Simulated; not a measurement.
# Settings and their price: glassy ZnIn2Ga2O7 (180 atoms)

Density of this cell: 5.82 g/cm³. The cell holds 180 atoms: 30 Ga, 30 In, 105 O and 15 Zn. Cell: a = 13.276 Å, b = 13.276 Å, c = 13.276 Å, α = 90.0°, β = 90.0°, γ = 90.0°. 180 atoms (30 Fe, 30 Sc, 105 O, 15 Zn) placed at random at 4.03 g/cm³, melted at 4500 K for 20 ps at fixed volume with the Morse and Coulomb pair potential with partial charges (Pedone, Malavasi, Menziani, Cormack and Segre, J. Phys. Chem. B 110, 11780 (2006)). Quenched from 4500 K to 300 K at 20 K/ps and fixed volume, held 5 ps. Then Fe was replaced by Ga, Sc was replaced by In (the potential has no terms for the new elements, so the cell is a start for a DFT relaxation).

Geometry: as in the input.

Reference run: Kohn-Sham DFT, PBE, PAW (set soft_2), plane waves, cutoff 420 eV, Γ point, fermi-dirac smearing of 0.05 eV.

```
r.m.s. force component                           : 0.7392 eV/Å
pressure                                         : -0.4413 GPa
gap (highest filled to lowest empty level) : 0.5527 eV
SCF cycles                                       : 11
time                                             : 58 s on 8 threads of Intel Xeon Platinum 8488C (Sapphire Rapids), shared host
```

**Question.** The same geometry is run again with each of these changes. How far do the results move, and how long does each run take?
- support functions low
- cutoff 500 eV
- dispersion D3(BJ)+ATM
- functional BLYP
- cutoff 350 eV
- accuracy high

Differences are against the plane-wave reference (Kohn-Sham DFT, PBE, PAW (set soft_2), plane waves), whose r.m.s. force component is 0.739 eV/Å. Energies are set beside the reference only for runs with its functional, potentials and electron count. The program adds a Pulay correction for the finite basis to its stress, so pressure follows the cutoff otherwise than in a code without one. Times are for 8 threads of Intel Xeon Platinum 8488C (Sapphire Rapids), shared host. The reference's time includes grids, which some other runs skip.

```csv
run,"Δ force, r.m.s. (meV/Å)",share of r.m.s. force (%),Δ energy (meV/atom),Δ pressure (GPa),Δ gap (eV),cycles,time,host memory (GiB)
reference,-,-,-,-,-,11,58 s,5.4
support functions low,1.33,0.180,-5.89,-0.0106,0.0016,14,2.8 min,6.0
cutoff 500 eV,1.11,0.150,-4.42,-0.0127,0.0013,11,80 s,6.8
dispersion D3(BJ)+ATM,6.63,0.897,-,-2.14,0,11,51 s,5.4
functional BLYP,52.5,7.10,-,4.36,0.0358,12,46 s,5.4
cutoff 350 eV,12.1,1.64,53.2,-0.0891,-0.0081,11,35 s,4.5
accuracy high,0.005,7.0e-4,0,0,0,13,48 s,5.7
```

Among the changes of functional, dispersion, potentials or spin set against this reference, functional BLYP moves the forces most, by 52 meV/Å r.m.s. (7.1 %). Among numerical settings the force difference runs from 0.005 meV/Å (accuracy high) to 12 meV/Å (cutoff 350 eV). At 180 atoms the run with support functions low takes roughly 2.9 times the time of plane waves (whose run also made extra analyses, so the like-for-like ratio is larger), in 14 SCF cycles against 11. Differences between support functions and plane waves include what basis error the plane-wave run still has. 

[Logs are printed without paths, hosts, clocks, repeated set-up lines and the standing remarks that a program may print on its own settings, such as how far it seeks lower states.]

[Hosts, paths, dates, database ids (printed as entryN), source tags and the programs' standing remarks are cut or masked in the printed files.]
